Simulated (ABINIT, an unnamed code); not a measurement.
## Quasiparticle gap of YOF (P4/nmm) in ABINIT

How does a plane-wave GW calculation on YOF (P4/nmm) run from the first input to the gap?

Calculated with ABINIT 10.8.3; LDA and many-body steps on it, plane waves.

### Step 1. Set-up

Symmetry: P4/nmm, No. 129, tetragonal system. Conventional cell: a = 3.832 Å, b = 3.832 Å, c = 5.447 Å, α = 90.00°, β = 90.00°, γ = 90.00°. Nearest to Y lie 4 O at 2.24 Å and 4 F at 2.48 Å. Nearest to O lie 4 Y at 2.24 Å. Nearest to F lie 4 Y at 2.48 Å. Farther neighbours and most contacts between anions are not listed.

The cell and positions are those that the Materials Project relaxed with its own functionals (PBE, PBE+U or r2SCAN), kept fixed.

### Step 2. Ground state

This step: ABINIT 10.8.3; DFT, LDA, plane waves, norm-conserving pseudopotentials.

The ground-state density comes first.

The input, run.abi:

```
acell 3*1.0 Angstrom
rprim 
  3.832268950000 0.000000000000 0.000000000000
  0.000000000000 3.832268950000 0.000000000000
  0.000000000000 0.000000000000 5.446658780000
ntypat 3
znucl 39 8 9
natom 6
typat 1 1 2 2 3 3
xred 
  0.500000000000 0.000000000000 0.711475520000
  0.000000000000 0.500000000000 0.288524480000
  0.000000000000 0.000000000000 0.500000000000
  0.500000000000 0.500000000000 0.500000000000
  0.500000000000 0.500000000000 0.000000000000
  0.000000000000 0.000000000000 0.000000000000
pp_dirpath "pseudos"
pseudos "Y.upf, O.upf, F.upf"
ecut 36
ngkpt 6 6 4
nshiftk 1
shiftk 0 0 0
kptopt 1
chksymbreak 0
nband 31
occopt 1
tolvrs 1e-10
nstep 60
prtwf 0
optforces 0
optstress 0
indata_prefix "in"
outdata_prefix "out"
tmpdata_prefix "tmp"
```

Started as:

```bash
$ OMP_NUM_THREADS=1 mpirun -n 4 abinit run.abi > log
```

Numbers of over 12 decimals in the logs are rounded to 6 here.

The log of the run:

```text
.Version 10.8.3 of ABINIT. v10.8.2 released Aug 2026.

 Symmetries : space group P4/n m m (#129); Bravais tP (primitive tetrag.)
================================================================================
 Values of the parameters that define the memory need of the present run
     intxc =       0    ionmov =       0      iscf =       7    lmnmax =       6
     lnmax =       6     mgfft =      60  mpssoang =       3    mqgrid =    3001
     natom =       6  nloc_mem =       1    nspden =       1   nspinor =       1
    nsppol =       1      nsym =      16    n1xccc =    2501    ntypat =       3
    occopt =       1   xclevel =       1
-    mband =          31        mffmem =           1         mkmem =           8
       mpw =        5592          nfft =       96000          nkpt =          30
================================================================================
  Rough estimation (10% accuracy) of disk space for files :
================================================================================

--------------------------------------------------------------------------------
------------- Echo of variables that govern the present computation ------------
--------------------------------------------------------------------------------
 -outvars: echo values of preprocessed input variables --------
            acell      1.8897261259E+00  1.8897261259E+00  1.8897261259E+00 Bohr

      chksymbreak           0
             ecut      3.60000000E+01 Hartree
-          fftalg         312

              ixc       -1012
              kpt      0.00000000E+00  0.00000000E+00  0.00000000E+00
                       1.66666667E-01  0.00000000E+00  0.00000000E+00
                       3.33333333E-01  0.00000000E+00  0.00000000E+00
                       5.00000000E-01  0.00000000E+00  0.00000000E+00
                       1.66666667E-01  1.66666667E-01  0.00000000E+00
                       3.33333333E-01  1.66666667E-01  0.00000000E+00
                       5.00000000E-01  1.66666667E-01  0.00000000E+00
                       3.33333333E-01  3.33333333E-01  0.00000000E+00
                       5.00000000E-01  3.33333333E-01  0.00000000E+00
   [... 19 further rows ...]
                       5.00000000E-01  3.33333333E-01  5.00000000E-01
                       5.00000000E-01  5.00000000E-01  5.00000000E-01
         kptrlatt        6    0    0      0    6    0      0    0    4
          kptrlen      4.11707736E+01
P           mkmem           8
            natom           6
            nband          31
            ngfft          40      40      60
             nkpt          30
            nstep          60
             nsym          16
           ntypat           3
              occ      2.000000  2.000000  2.000000  2.000000  2.000000  2.000000
                       2.000000  2.000000  2.000000  2.000000  2.000000  2.000000
                       2.000000  2.000000  2.000000  2.000000  2.000000  2.000000
                       2.000000  2.000000  2.000000  2.000000  2.000000  2.000000
                       0.000000  0.000000  0.000000  0.000000  0.000000  0.000000
                       0.000000
        optforces           0
        optstress           0
            prtwf           0
            rprim      3.8322689500E+00  0.0000000000E+00  0.0000000000E+00
[...]
spgroup         129

           tolvrs      1.00000000E-10

             xred      5.0000000000E-01  0.0000000000E+00  7.1147552000E-01
[...]
znucl       39.00000    8.00000    9.00000

================================================================================

 chkinp: Checking input parameters for consistency.

================================================================================
== DATASET  1 ==================================================================
-   mpi_nproc: 4, omp_nthreads: 1 (-1 if OMP is not activated)

--- !DatasetInfo
iteration_state: {dtset: 1, }
dimensions: {natom: 6, nkpt: 30, mband: 31, nsppol: 1, nspinor: 1, nspden: 1, mpw: 5592, }
cutoff_energies: {ecut:  36.0, pawecutdg:  -1.0, }
electrons: {nelect:   4.80000000E+01, charge:   0.00000000E+00, occopt:   1.00000000E+00, tsmear:   1.00000000E-02, }

 Real(R)+Recip(G) space primitive vectors, cartesian coordinates (Bohr,Bohr^-1):
 R(1)=  7.2419388  0.0000000  0.0000000  G(1)=  0.1380846  0.0000000  0.0000000
 R(2)=  0.0000000  7.2419388  0.0000000  G(2)=  0.0000000  0.1380846  0.0000000
 R(3)=  0.0000000  0.0000000 10.2926934  G(3)=  0.0000000  0.0000000  0.0971563
 Unit cell volume ucvol=  5.3980727E+02 bohr^3
 Angles (23,13,12)=  9.00000000E+01  9.00000000E+01  9.00000000E+01 degrees

 getcut: wavevector=  0.0000  0.0000  0.0000  ngfft=  40  40  60
         ecut(hartree)=     36.000   => boxcut(ratio)=   2.04498

--- Pseudopotential description ------------------------------------------------
- Y Generated using ONCVPSP code by D. R. Hamann
- 39.00000  11.00000  180309                  znucl, zion, pspdat
12 -1012 2 -1 1724                            pspcod,pspxc,lmax,lloc,mmax
     nproj     2     2     2
  pspatm : epsatm=   18.49213021
         --- l  ekb(1:nproj) -->
[...]
pspatm: atomic psp has been read  and splines computed

- O Generated using ONCVPSP code by D. R. Hamann
-  8.00000   6.00000  201201                  znucl, zion, pspdat
12 -1012 2 -1 926                             pspcod,pspxc,lmax,lloc,mmax
     nproj     2     2     1
  pspatm : epsatm=    6.27558587
         --- l  ekb(1:nproj) -->
[...]
2   -1.033686
 pspatm: atomic psp has been read  and splines computed

- F Generated using ONCVPSP code by D. R. Hamann
-  9.00000   7.00000  201202                  znucl, zion, pspdat
12 -1012 2 -1 824                             pspcod,pspxc,lmax,lloc,mmax
     nproj     2     2     1
  pspatm : epsatm=    4.94580260
         --- l  ekb(1:nproj) -->
[...]
2   -2.364936
 pspatm: atomic psp has been read  and splines computed

   2.85249779E+03                                ecore*ucvol(ha*bohr**3)
--------------------------------------------------------------------------------

_setup2: Arith. and geom. avg. npw (full set) are    5568.799    5568.787

================================================================================

--- !BeginCycle
iteration_state: {dtset: 1, }
solver: {iscf: 7, nstep: 60, nline: 4, wfoptalg: 0, }
tolerances: {tolvrs: 1.00E-10, }

     iter   Etot(hartree)      deltaE(h)  residm     vres2
 ETOT  1  -163.90696268486    -1.639E+02 1.603E-01 1.900E+03
 ETOT  2  -163.68400475631     2.230E-01 3.000E-02 2.086E+03
 ETOT  3  -164.40417480477    -7.202E-01 7.559E-03 1.781E+02
 ETOT  4  -164.42903464915    -2.486E-02 3.657E-03 1.783E+01
 ETOT  5  -164.43081782392    -1.783E-03 1.183E-03 4.558E+00
 ETOT  6  -164.43203386183    -1.216E-03 8.724E-04 2.900E-01
 ETOT  7  -164.43205147268    -1.761E-05 4.830E-04 1.043E-03
 ETOT  8  -164.43205185232    -3.796E-07 3.274E-04 3.703E-04
 ETOT  9  -164.43205195473    -1.024E-07 3.405E-04 2.485E-06
 ETOT 10  -164.43205195542    -6.914E-10 2.232E-04 5.009E-07
 ETOT 11  -164.43205195547    -4.647E-11 2.088E-04 1.415E-08
 ETOT 12  -164.43205195547     1.251E-12 1.351E-04 2.984E-10
 ETOT 13  -164.43205195547    -3.951E-12 1.181E-04 2.321E-11

 At SCF step   13       vres2   =  2.32E-11 < tolvrs=  1.00E-10 =>converged.

--- !ResultsGS
iteration_state: {dtset: 1, }
comment   : Summary of ground state results
lattice_vectors:
- [  7.2419388,   0.0000000,   0.0000000, ]
- [  0.0000000,   7.2419388,   0.0000000, ]
- [  0.0000000,   0.0000000,  10.2926934, ]
lattice_lengths: [   7.24194,    7.24194,   10.29269, ]
lattice_angles: [ 90.000,  90.000,  90.000, ] # degrees, (23, 13, 12)
lattice_volume:   5.3980727E+02
convergence: {deltae: -3.951E-12, res2:  2.321E-11, residm:  1.181E-04, diffor:  0.000E+00, }
etotal    :  -1.64432052E+02
entropy   :   0.00000000E+00
fermie    :   1.85536880E-01
cartesian_stress_tensor: null
pressure_GPa: null
xred      :
- [  5.0000E-01,   0.0000E+00,   7.1148E-01,  Y]
- [  0.0000E+00,   5.0000E-01,   2.8852E-01,  Y]
- [  0.0000E+00,   0.0000E+00,   5.0000E-01,  O]
- [  5.0000E-01,   5.0000E-01,   5.0000E-01,  O]
- [  5.0000E-01,   5.0000E-01,   0.0000E+00,  F]
- [  0.0000E+00,   0.0000E+00,   0.0000E+00,  F]
cartesian_forces: null
force_length_stats: {min: null, max: null, mean: null, }

 Integrated electronic density in atomic spheres:
 ------------------------------------------------
 Atom  Sphere_radius  Integrated_density
[...]
================================================================================

 ----iterations are completed or convergence reached----

 Mean square residual over all n,k,spin=   34.452E-08; max=  11.809E-05
 reduced coordinates (array xred) for    6 atoms
[...]
0.000000000000      0.500000000000      0.288524480000
       0.000000000000      0.000000000000      0.500000000000
       0.500000000000      0.500000000000      0.500000000000
       0.500000000000      0.500000000000      0.000000000000
       0.000000000000      0.000000000000      0.000000000000
 rms dE/dt=  0.0000E+00; max dE/dt=  0.0000E+00; dE/dt below (all hartree)
    1       0.000000000000      0.000000000000      0.000000000000
    2       0.000000000000      0.000000000000      0.000000000000
    3       0.000000000000      0.000000000000      0.000000000000
    4       0.000000000000      0.000000000000      0.000000000000
    5       0.000000000000      0.000000000000      0.000000000000
    6       0.000000000000      0.000000000000      0.000000000000

 cartesian coordinates (angstrom) at end:
    1      1.916134     0.000000     3.875164
    2      0.000000     1.916134     1.571494
    3      0.000000     0.000000     2.723329
    4      1.916134     1.916134     2.723329
    5      1.916134     1.916134     0.000000
    6      0.000000     0.000000     0.000000
 length scales=  1.889726125908  1.889726125908  1.889726125908 bohr
              =  1.000000000000  1.000000000000  1.000000000000 angstroms
 prteigrs : about to open file out_EIG
 Fermi (or HOMO) energy (hartree) =   0.18554   Average Vxc (hartree)=  -0.41194
 Eigenvalues (hartree) for nkpt=  30  k points:
 kpt#   1, nband= 31, wtk=  0.00694, kpt=  0.0000  0.0000  0.0000 (reduced coord)
  -1.27308   -1.26988   -0.64094   -0.60299   -0.55012   -0.54310   -0.54310   -0.53561
  -0.53384   -0.53384   -0.36601   -0.35683    0.00037    0.00949    0.00949    0.02035
   0.07736    0.07736    0.09804    0.09804    0.12979    0.15030    0.17755    0.17755
   0.36398    0.39001    0.39395    0.41035    0.45893    0.46202    0.51569
 prteigrs : prtvol=0 or 1, do not print more k-points.

--- !EnergyTerms
iteration_state     : {dtset: 1, }
comment             : Components of total free energy in Hartree
kinetic             :  7.76012356808095E+01
hartree             :  3.40068359974531E+01
xc                  : -3.50959993962344E+01
Ewald energy        : -1.23087931473222E+02
psp_core            :  5.28428929462011E+00
local_psp           : -1.20825847459072E+02
non_local_psp       : -2.31463459982420E+00
total_energy        : -1.64432051955470E+02
total_energy_eV     : -4.47442407697951E+03
band_energy         : -1.34316666132436E+01

== END DATASET(S) ==============================================================
================================================================================

 -outvars: echo values of variables after computation  --------
           etotal     -1.6443205196E+02
            nband          31
             nkpt          30
          spgroup         129
 [... the other variables as echoed above ...]

 Calculation completed.
```

Elapsed: 54 s, on 4 MPI ranks of Intel Xeon Platinum 8559C (Emerald Rapids), shared host; peak memory 0.42 GiB.

Numbers from this step:

```yaml
total_energy: -4474.4241 eV
gap: 4.856 eV
k_of_the_valence_top: 0.1667, 0.1667, 0.5
k_of_the_conduction_bottom: 0, 0, 0
least_direct_gap: 5.073 eV
```

The gap is indirect, with the least direct gap 0.22 eV higher.

(Part 1 of 3 ends here.)

[Paths, hosts, dates, memory and timing lines, banners, echoed tables and standing remarks are left out of the program output.]

[Logs are printed without paths, hosts, clocks, repeated set-up lines and the standing remarks that a program may print on its own settings, such as how far it seeks lower states.]

[Runs of the session that timed out or met a known fault of the program may be left out.]

[Hosts, paths, dates, database ids (printed as entryN), source tags and the programs' standing remarks are cut or masked in the printed files.]

[G0W0 gaps are taken among the corrected bands and points alone; a level outside them can change the order at an edge.]

[Where the unnamed code stands beside ABINIT at settings called matched, ABINIT's density can come from a denser mesh and the files from another edition; pairs whose starting gaps differed by over 0.03 eV were left out, so agreement reads better than it is.]
